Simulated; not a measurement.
**Co_B in BP (F-43m), charge 0**

Aim: the structure, spin and electronic states of Co_B in BP (F-43m) with charge 0. The model is a cell of 54 host atoms with 1 B taken out and 1 Co put in.

Program: an electronic-structure code. Level of theory: plane-wave PAW DFT, r2SCAN; relaxation and single points of a defect supercell. Results are calculated unless marked as measured.

### 1. Starting point

The cell holds 54 atoms: 26 B, 27 P and 1 Co. Cell: a = 9.623 Å, b = 9.623 Å, c = 9.623 Å, α = 60.0°, β = 60.0°, γ = 60.0°. It derives from BP (space group F-43m). Nearest the centre at fractional (0.667, 0.333, 0.667): Co47 at 0.00 Å, P22 at 1.96 Å, P40 at 1.96 Å, P24 at 1.96 Å, P28 at 1.96 Å, B41 at 3.21 Å, B35 at 3.21 Å, B29 at 3.21 Å.

Screening for the image-charge correction: ε∞ = 9.31, ε0 = 9.42, computed on the host (DFPT, PBEsol, on the r2SCAN cell), and a cell off the functional's own equilibrium shifts the ionic part.

The cell's shortest repeat is 9.6 Å.

### 2. Geometry, r2SCAN

Random displacements of about 0.05 Å break the site symmetry at the start, so that the relaxation can reach a distorted minimum if there is one. Forces are taken on a 2×2×2 shifted mesh.

Input file q0.relax/input.yaml:

```yaml
crystal:
  lattice:
    - [0.0, 6.80455623, 6.80455623]
    - [6.80455623, 0.0, 6.80455623]
    - [6.80455623, 6.80455623, 0.0]
  atoms:
    - { symbol: B, position: [0.0, 0.0, 0.0] }
    - { symbol: P, position: [0.25, 0.25, 0.25] }
    - { symbol: B, position: [0.0, 0.0, 0.33333333] }
    - { symbol: P, position: [0.25, 0.25, 0.58333333] }
    - { symbol: B, position: [0.0, 0.0, 0.66666667] }
    - { symbol: P, position: [0.25, 0.25, 0.91666667] }
    - { symbol: B, position: [0.0, 0.33333333, 0.0] }
    - { symbol: P, position: [0.25, 0.58333333, 0.25] }
    - { symbol: B, position: [0.0, 0.33333333, 0.33333333] }
    - { symbol: P, position: [0.25, 0.58333333, 0.58333333] }
    - { symbol: B, position: [0.0, 0.33333333, 0.66666667] }
    - { symbol: P, position: [0.25, 0.58333333, 0.91666667] }
    - { symbol: B, position: [0.0, 0.66666667, 0.0] }
    - { symbol: P, position: [0.25, 0.91666667, 0.25] }
    - { symbol: B, position: [0.0, 0.66666667, 0.33333333] }
    - { symbol: P, position: [0.25, 0.91666667, 0.58333333] }
    - { symbol: B, position: [0.0, 0.66666667, 0.66666667] }
    - { symbol: P, position: [0.25, 0.91666667, 0.91666667] }
    - { symbol: B, position: [0.33333333, 0.0, 0.0] }
    - { symbol: P, position: [0.58333333, 0.25, 0.25] }
    - { symbol: B, position: [0.33333333, 0.0, 0.33333333] }
    - { symbol: P, position: [0.58333333, 0.25, 0.58333333] }
    - { symbol: B, position: [0.33333333, 0.0, 0.66666667] }
    - { symbol: P, position: [0.58333333, 0.25, 0.91666667] }
    - { symbol: B, position: [0.33333333, 0.33333333, 0.0] }
    - { symbol: P, position: [0.58333333, 0.58333333, 0.25] }
    - { symbol: B, position: [0.33333333, 0.33333333, 0.33333333] }
    - { symbol: P, position: [0.58333333, 0.58333333, 0.58333333] }
    - { symbol: B, position: [0.33333333, 0.33333333, 0.66666667] }
    - { symbol: P, position: [0.58333333, 0.58333333, 0.91666667] }
    - { symbol: B, position: [0.33333333, 0.66666667, 0.0] }
    - { symbol: P, position: [0.58333333, 0.91666667, 0.25] }
    - { symbol: B, position: [0.33333333, 0.66666667, 0.33333333] }
    - { symbol: P, position: [0.58333333, 0.91666667, 0.58333333] }
    - { symbol: B, position: [0.33333333, 0.66666667, 0.66666667] }
    - { symbol: P, position: [0.58333333, 0.91666667, 0.91666667] }
    - { symbol: B, position: [0.66666667, 0.0, 0.0] }
    - { symbol: P, position: [0.91666667, 0.25, 0.25] }
    - { symbol: B, position: [0.66666667, 0.0, 0.33333333] }
    - { symbol: P, position: [0.91666667, 0.25, 0.58333333] }
    - { symbol: B, position: [0.66666667, 0.0, 0.66666667] }
    - { symbol: P, position: [0.91666667, 0.25, 0.91666667] }
    - { symbol: B, position: [0.66666667, 0.33333333, 0.0] }
    - { symbol: P, position: [0.91666667, 0.58333333, 0.25] }
    - { symbol: B, position: [0.66666667, 0.33333333, 0.33333333] }
    - { symbol: P, position: [0.91666667, 0.58333333, 0.58333333] }
    - { symbol: Co, position: [0.66666667, 0.33333333, 0.66666667] }
    - { symbol: P, position: [0.91666667, 0.58333333, 0.91666667] }
    - { symbol: B, position: [0.66666667, 0.66666667, 0.0] }
    - { symbol: P, position: [0.91666667, 0.91666667, 0.25] }
    - { symbol: B, position: [0.66666667, 0.66666667, 0.33333333] }
    - { symbol: P, position: [0.91666667, 0.91666667, 0.58333333] }
    - { symbol: B, position: [0.66666667, 0.66666667, 0.66666667] }
    - { symbol: P, position: [0.91666667, 0.91666667, 0.91666667] }
  host:
    repeats: [3, 3, 3]
    atoms:
      - { symbol: B, position: [0.0, 0.0, 0.0] }
      - { symbol: P, position: [0.75, 0.75, 0.75] }
basis:
  ecutwfc: 500
  xc_grid: 2
hamiltonian:
  xc: r2scan
  pseudopotentials: { kind: paw, paw: { folder: soft_1 } }
kpoints:
  mp_grid: { grid: [2, 2, 2], shift: [0.5, 0.5, 0.5] }
scf:
  occupations: { method: fixed }
  max_iter: 80
output:
  forces: true
  charged_corrections:
    epsilon: 9.31
    static_epsilon: 9.42
    defect_position: [0.666667, 0.333333, 0.666667]
relax:
  f_tol: 0.02
  max_steps: 80
  random_displacement: { amplitude: 0.05, seed: 3926 }
checkpoint:
  write: "../q0.relax.run"
  compress: false
  write_wavefunctions: true
  write_every: 100000
```

On the command line:

```sh
$ dft run input.yaml --threads 4 --pin off --max-ram 7536MiB --backend cpu --events-out ev --progress --plain --runs-dir out
```

Numbers of over 12 decimals in the logs are rounded to 6 here.

The log of the run:

```text
[... repeated set-up lines and file paths are left out, and long positions are rounded to six places ...]
Engine: dft, aarch64-unknown-linux-gnu
Pseudopotentials: kind: paw
Pseudopotential: B, paw, valence charge 3, recommended cutoff 500 eV (meta_gga), soft_1/B.paw
Pseudopotential: P, paw, valence charge 5, recommended cutoff 500 eV (meta_gga), soft_1/P.paw
Pseudopotential: Co, paw, valence charge 17, recommended cutoff 500 eV (meta_gga), soft_1/Co.paw
Functional definition: r2SCAN
  parameter k0 = 0.174
  parameter k1 = 0.065
  parameter a1 = 4.9479
  exchange = r2scan_x(k0 = k0, k1 = k1, a1 = a1)
  correlation = r2scan_c
Crystal: 54 atoms, lattice volume = 630.129 Å³
Basis set: ecut = 500 eV, 16049 PW (Γ), exchange–correlation on 144×144×144 points (8 copies of the dense FFT grid, shifted against one another)
Bands: 169, of which v1, the nominal top of the filled ones, is band 115 counted from 1 (114 counted from 0)
Symmetry: 1 space group operations
k-points: 4 of 8 (time reversal used)
Non-local potential: B, projectors of the file, l = 0: 2, l = 1: 2, l = 2: 1
Non-local potential: P, projectors of the file, l = 0: 2, l = 1: 2, l = 2: 1
Non-local potential: Co, projectors of the file, l = 0: 3, l = 1: 2, l = 2: 3, l = 3: 1
PAW form: soft (Blöchl's): semilocal exchange-correlation on the pseudo side does not see the compensation charge
PAW frozen core: B, regenerated for the run's functional (the file was generated under x = pbe(κ = 0.804, μ = 0.219515), c = pbe(β = 0.066725))
PAW frozen core: P, regenerated for the run's functional (the file was generated under x = pbe(κ = 0.804, μ = 0.219515), c = pbe(β = 0.066725))
PAW frozen core: Co, regenerated for the run's functional (the file was generated under x = pbe(κ = 0.804, μ = 0.219515), c = pbe(β = 0.066725))
PAW one-centre angular grid: B, 302 points (default); XC on 223 of its mesh's 2233 points in the sphere
PAW one-centre angular grid: P, 302 points (default); XC on 160 Gauss nodes
PAW one-centre angular grid: Co, 590 points (default); XC on 160 Gauss nodes
Initial density: superposition of atomic densities (chi_scale 0.1, normalization cell, long waves kept (reshape's long-wave potential 0.09 eV rms))
Initial wavefunctions: pseudopotential atomic-orbital guess
Functional: x = r2scan, c = r2scan; τ floored in thin density (d = 2e-4 eV/Å³)
SCF iter   1: F=—  HF=-29736.211009 eV  |F-HF|=—  |Δ(HF+E_count)|=         —  Δρ=1.17e-1  dr2=1.00e2  dr2_τ=5.63e0  ethr=3.10e-3  ⟨swp⟩=5.0  Hψ=2483  notcnv=0  defer=201
preconditioner: auto → Resta (q_TF=auto, 2.306 Å⁻¹)  ε∞=4.6  [insulator: Δε(μ)=0.093 eV  Ē_g=11.592 eV  n_scr=136 (ndim 8)  ℏωp=22.0 eV  f_vac=0.000  ε∞_Penn≈4.6]
SCF iter   2: F=—  HF=-29739.967494 eV  |F-HF|=—  |Δ(HF+E_count)|=    3.76e0  Δρ=2.19e-1  dr2=2.90e2  dr2_τ=2.54e0  ethr=3.10e-3  ⟨swp⟩=6.2  Hψ=1410  notcnv=0  defer=194  recentre
SCF iter   3: F=—  HF=-29727.796192 eV  |F-HF|=—  |Δ(HF+E_count)|=    1.22e1  Δρ=9.08e-2  dr2=5.84e1  dr2_τ=4.05e-1  ethr=3.10e-3  ⟨swp⟩=4.0  Hψ=1682  notcnv=0  defer=205
SCF iter   4: F=—  HF=-29721.681620 eV  |F-HF|=—  |Δ(HF+E_count)|=    6.11e0  Δρ=3.38e-2  dr2=8.42e0  dr2_τ=7.45e-2  ethr=3.10e-3  ⟨swp⟩=4.0  Hψ=1210  notcnv=0  defer=200
SCF iter   5: F=—  HF=-29720.934913 eV  |F-HF|=—  |Δ(HF+E_count)|=   7.47e-1  Δρ=1.29e-2  dr2=2.39e0  dr2_τ=1.45e-1  ethr=3.10e-3  ⟨swp⟩=4.0  Hψ=1217  notcnv=0  defer=196
SCF iter   6: F=—  HF=-29720.852331 eV  |F-HF|=—  |Δ(HF+E_count)|=   8.26e-2  Δρ=2.37e-2  dr2=4.27e0  dr2_τ=3.62e-2  ethr=1.04e-3  ⟨swp⟩=3.0  Hψ=1133  notcnv=0  defer=205
SCF iter   7: F=—  HF=-29720.568576 eV  |F-HF|=—  |Δ(HF+E_count)|=   2.84e-1  Δρ=3.61e-3  dr2=7.02e-2  dr2_τ=1.88e-3  ethr=1.04e-3  ⟨swp⟩=3.5  Hψ=665  notcnv=0  defer=206
SCF iter   8: F=—  HF=-29720.545971 eV  |F-HF|=—  |Δ(HF+E_count)|=   2.26e-2  Δρ=1.22e-3  dr2=9.77e-3  dr2_τ=1.53e-4  ethr=3.05e-5  ⟨swp⟩=3.8  Hψ=1194  notcnv=0  defer=208
SCF iter   9: F=—  HF=-29720.542665 eV  |F-HF|=—  |Δ(HF+E_count)|=   3.31e-3  Δρ=1.65e-4  dr2=3.66e-4  dr2_τ=1.77e-5  ethr=4.25e-6  ⟨swp⟩=4.0  Hψ=981  notcnv=0  defer=208
SCF iter  10: F=—  HF=-29720.542627 eV  |F-HF|=—  |Δ(HF+E_count)|=   3.81e-5  Δρ=1.52e-4  dr2=1.26e-4  dr2_τ=1.62e-6  ethr=1.59e-7  ⟨swp⟩=3.0  Hψ=1220  notcnv=0  defer=208
SCF iter  11: F=-29720.542622 eV  HF=-29720.542622 eV  |F-HF|=6.55e-8  |Δ(HF+E_count)|=   4.58e-6  Δρ=9.51e-6  dr2=5.60e-7  dr2_τ=3.85e-8  ethr=4.35e-9  ⟨swp⟩=5.0  Hψ=2424  notcnv=0
SCF 1 converged in 11 iterations: F = -29720.542622 eV  dr2 = 5.60e-7
  greatest PAW one-centre occupation: 1.001 electrons in one spin orbital (limit 2), on the Co atom at site 46 (counted from 0), in its partial waves of l = 1
relax step   1: F+E_penalty+E_count = -29720.54262232 eV  Δ(F+E_penalty+E_count) = +0.000e0 eV  max|allowed force component| = 3.374e0 eV/Å  Δτ_max = 0.0000 Å  (11 SCF iters, dr2 threshold 1.00e-5 eV, accepted)
[... the SCF cycles and remarks between the steps are left out from here to the last step ...]
relax step   2: F+E_penalty+E_count = -29722.56018808 eV  Δ(F+E_penalty+E_count) = -2.018e0 eV  max|allowed force component| = 9.123e-1 eV/Å  Δτ_max = 0.1317 Å  (7 SCF iters, dr2 threshold 1.00e-4 eV, accepted)
relax step   3: F+E_penalty+E_count = -29722.87546305 eV  Δ(F+E_penalty+E_count) = -3.153e-1 eV  max|allowed force component| = 1.003e-1 eV/Å  Δτ_max = 0.0485 Å  (6 SCF iters, dr2 threshold 5.20e-5 eV, accepted)
relax step   4: F+E_penalty+E_count = -29722.87806015 eV  Δ(F+E_penalty+E_count) = -2.597e-3 eV  max|allowed force component| = 2.535e-2 eV/Å  Δτ_max = 0.0066 Å  (6 SCF iters, dr2 threshold 6.29e-7 eV, accepted)
relax step   5: F+E_penalty+E_count = -29722.87811330 eV  Δ(F+E_penalty+E_count) = -5.314e-5 eV  max|allowed force component| = 3.010e-2 eV/Å  Δτ_max = 0.0054 Å  (6 SCF iters, accepted)
SCF iter   1: F=—  HF=-29722.878294 eV  |F-HF|=—  |Δ(HF+E_count)|=         —  Δρ=1.90e-4  dr2=2.23e-4  dr2_τ=4.56e-4  ethr=9.47e-7  ⟨swp⟩=5.0  Hψ=1365  notcnv=0  defer=208
SCF iter   2: F=—  HF=-29722.878542 eV  |F-HF|=—  |Δ(HF+E_count)|=   2.48e-4  Δρ=1.04e-4  dr2=3.81e-5  dr2_τ=7.02e-7  ethr=9.69e-8  ⟨swp⟩=2.2  Hψ=1172  notcnv=0  defer=208
SCF iter   3: F=—  HF=-29722.878334 eV  |F-HF|=—  |Δ(HF+E_count)|=   2.08e-4  Δρ=7.45e-5  dr2=2.88e-5  dr2_τ=3.71e-7  ethr=1.66e-8  ⟨swp⟩=2.0  Hψ=949  notcnv=0  defer=208
SCF iter   4: F=—  HF=-29722.878343 eV  |F-HF|=—  |Δ(HF+E_count)|=   9.11e-6  Δρ=1.63e-4  dr2=1.50e-4  dr2_τ=9.61e-7  ethr=1.25e-8  ⟨swp⟩=3.0  Hψ=973  notcnv=0  defer=208  recentre
SCF iter   5: F=—  HF=-29722.878333 eV  |F-HF|=—  |Δ(HF+E_count)|=   1.03e-5  Δρ=8.44e-6  dr2=3.16e-7  dr2_τ=5.94e-9  ethr=1.25e-8  ⟨swp⟩=3.0  Hψ=953  notcnv=0  defer=208
SCF iter   6: F=-29722.878333 eV  HF=-29722.878333 eV  |F-HF|=5.13e-9  |Δ(HF+E_count)|=   5.40e-8  Δρ=1.96e-6  dr2=2.15e-8  dr2_τ=4.45e-10  ethr=4.35e-11  ⟨swp⟩=6.0  Hψ=2279  notcnv=0
SCF 6 converged in 6 iterations: F = -29722.878333 eV  dr2 = 2.15e-8
relax step   6: F+E_penalty+E_count = -29722.87833294 eV  Δ(F+E_penalty+E_count) = -2.196e-4 eV  max|allowed force component| = 4.980e-3 eV/Å  Δτ_max = 0.0028 Å  (6 SCF iters, accepted)
NSCF: frozen V_eff on 4 k-points
the band table was solved once a step of the walk had ended and its energy, with any forces and stress, was formed, with the checks that follow a solve (4091 applications of the Hamiltonian). They found nothing against the state; [...]
iter 1 solved again at ethr=9.22e-12 eV; its pass at ethr=3.10e-3 eV (dr2=2.12e-8 eV) is discarded
SCF iter   1: F=—  HF=-29722.878333 eV  |F-HF|=—  |Δ(HF+E_count)|=         —  Δρ=1.96e-6  dr2=2.15e-8  dr2_τ=4.45e-10  ethr=9.22e-12  ⟨swp⟩=1.0  Hψ=1888  notcnv=0
SCF iter   2: F=-29722.878333 eV  HF=-29722.878333 eV  |F-HF|=7.24e-8  |Δ(HF+E_count)|=   8.05e-9  Δρ=3.87e-6  dr2=8.07e-8  dr2_τ=6.33e-10  ethr=9.22e-12  ⟨swp⟩=5.0  Hψ=1750  notcnv=0
SCF 7 converged in 2 iterations: F = -29722.878333 eV  dr2 = 8.07e-8
NSCF: frozen V_eff on 4 k-points
the band table was solved once a step of the walk had ended and its energy, with any forces and stress, was formed, with the checks that follow a solve (2654 applications of the Hamiltonian). They found nothing against the state; [...]
SCF converged after 2 iterations
Free energy (F): -29722.878333 eV
Harris-Foulkes:  -29722.878333 eV  (|F-HF|=7.24e-8)
Internal energy: -29722.878333 eV  (E = F + TS)
E sigma→0 (E₀):  -29722.878333 eV
Fermi energy:    10.271682 eV
--- Per-component energies (eV) ---
  E_band       = 131.154897
  E_kinetic    = 3515.162571
  E_local      = -6676.071725  (includes V_loc(G=0)·N_el)
  E_nonlocal   = 1486.048969
  E_hartree    = 2783.222861
  E_xc         = -2798.967098
  E_vxc        = -3035.829393  (∫ρ·V_xc dr)
  E_paw        = -18942.187829  (= ΣΔE_a)
  E_vpaw       = -866.304211  (= ΣTr[D̂ρ^β])
  E_aug_tail   = -0.000069  (compensation charges beyond the density's cutoff)
  E_vtau       = 141.676640  (kinetic-family band-sum trace: ∫τ·v_τ [+ j·A + Jᵃ·Aᵃ] dr)
  E_ewald      = -9086.858569
  E_core_change = -3.227444  (= ΣΔE_core)
  E_smearing   = -0.000000  (= −TS)
  E_closure    = 0.000000  (closes the sum)
  Σ components = -29722.878333   (vs F -29722.878333, Δ=0.00e0)
--- Forces (eV/Å), atoms counted from 1 ---
  atom   1  B     -0.00069526     0.00019798    -0.00125605
  atom   2  P      0.00121752     0.00038629     0.00121758
  [... 19 atoms left out ...]
  atom  22  P     -0.00288597     0.00499666    -0.00413041
  [... 1 atom left out ...]
  atom  24  P     -0.00062932     0.00120216     0.00219619
  atom  25  B      0.00193787     0.00097362    -0.00155285
  [... 2 atoms left out ...]
  atom  28  P      0.00438448     0.00306597     0.00238752
  atom  29  B      0.00214530    -0.00027268     0.00021779
  [... 5 atoms left out ...]
  atom  35  B      0.00237633    -0.00005387    -0.00223153
  [... 4 atoms left out ...]
  atom  40  P      0.00113668     0.00033801    -0.00357700
  atom  41  B      0.00048369    -0.00145828     0.00201311
  [... 3 atoms left out ...]
  atom  45  B      0.00049510    -0.00007462     0.00344558
  [... 1 atom left out ...]
  atom  47  Co    -0.00208851    -0.00490781    -0.00147579
  [... 7 atoms left out ...]
  max |Σ_I F_I| component: 4.04e-3 eV/Å
--- Band table (eV) ---
  k-point 0: bands = ["-88.4367", "-50.4104", "-50.3475", "-50.3466", [... 161 left out ...] "15.7611", "15.7614", "15.8948", "16.0302"]
  k-point 1: bands = ["-88.4367", "-50.4104", "-50.3475", "-50.3466", [... 161 left out ...] "15.7031", "15.8204", "15.8277", "16.0534"]
  [... further k-points left out ...]
--- Relaxed structure (6 steps of the walk, 6 accepted, 0 SCFs on fresh bases) ---
  F+E_penalty+E_count = -29722.87833294 eV   max|allowed force component| = 4.980e-3 eV/Å
  atoms:
    - { symbol: B, position: [-0.000882, 0.000147, 0.000360] }
    - { symbol: P, position: [0.249550, 0.249782, 0.250800] }
    [... 19 atoms left out ...]
    - { symbol: P, position: [0.579420, 0.247255, 0.580671] }
    [... 1 atom left out ...]
    - { symbol: P, position: [0.576311, 0.244062, 0.933555] }
    - { symbol: B, position: [0.330135, 0.333737, 0.002063] }
    [... 2 atoms left out ...]
    - { symbol: P, position: [0.576377, 0.599823, 0.577617] }
    - { symbol: B, position: [0.331770, 0.333714, 0.667198] }
    [... 5 atoms left out ...]
    - { symbol: B, position: [0.330176, 0.668550, 0.667214] }
    [... 4 atoms left out ...]
    - { symbol: P, position: [0.932315, 0.244080, 0.577568] }
    - { symbol: B, position: [0.665959, -0.000487, 0.667227] }
    [... 3 atoms left out ...]
    - { symbol: B, position: [0.665947, 0.333720, 0.333022] }
    [... 1 atom left out ...]
    - { symbol: Co, position: [0.668203, 0.335712, 0.669450] }
    [... 7 atoms left out ...]
```

Elapsed: 3.3 min, on 4 threads of Arm Neoverse V1, shared host; peak memory 3.1 GiB.

Relaxation path:

```
step  energy less that of the first step (eV)  largest force component (eV/Å)
   1                                   0.0000                          3.3743
   2                                  -2.0176                          0.9123
   3                                  -2.3328                          0.1003
   4                                  -2.3354                          0.0254
   5                                  -2.3355                          0.0301
   6                                  -2.3357                          0.0050
```

The atoms that moved most (Å, from the sites as typed, ahead of the random displacement, the mean shift of all atoms taken out):

```
atom      dx      dy      dz  length
 P40  -0.085   0.069   0.070   0.130
 P24   0.069   0.069  -0.085   0.130
 P28   0.068  -0.084   0.068   0.128
 P22  -0.042  -0.043  -0.042   0.073
Co47   0.030   0.031   0.030   0.053
 B37  -0.005   0.012  -0.016   0.020
  B5  -0.016   0.012  -0.005   0.020
 B25   0.012  -0.006  -0.016   0.020
```

The largest force component ends at 0.0050 eV/Å, within the tolerance of 0.02 eV/Å. The energy fell by 2.34 eV, counted from the randomly displaced start.

Neighbours of Co47 at the end:

```
atom  distance (Å)
 P24         2.076
 P40         2.076
 P28         2.076
 P22         2.090
 B43         3.183
 B11         3.183
 B53         3.184
  B5         3.227
 B37         3.227
  B9         3.227
 B25         3.228
 B51         3.228
 B35         3.228
 B41         3.257
 B45         3.258
 B29         3.258
```

(Part 1 of 2 ends here.)

[Logs are printed without paths, hosts, clocks, repeated set-up lines and the standing remarks that a program may print on its own settings, such as how far it seeks lower states.]

[Hosts, paths, dates, database ids (printed as entryN), source tags and the programs' standing remarks are cut or masked in the printed files.]

[A defect's name tells the site on which it was built; relaxed atoms can leave that site.]

[For some hosts the program warned that the k-mesh of the response run may be too coarse for force constants and the static dielectric constant; such warnings are not shown here.]
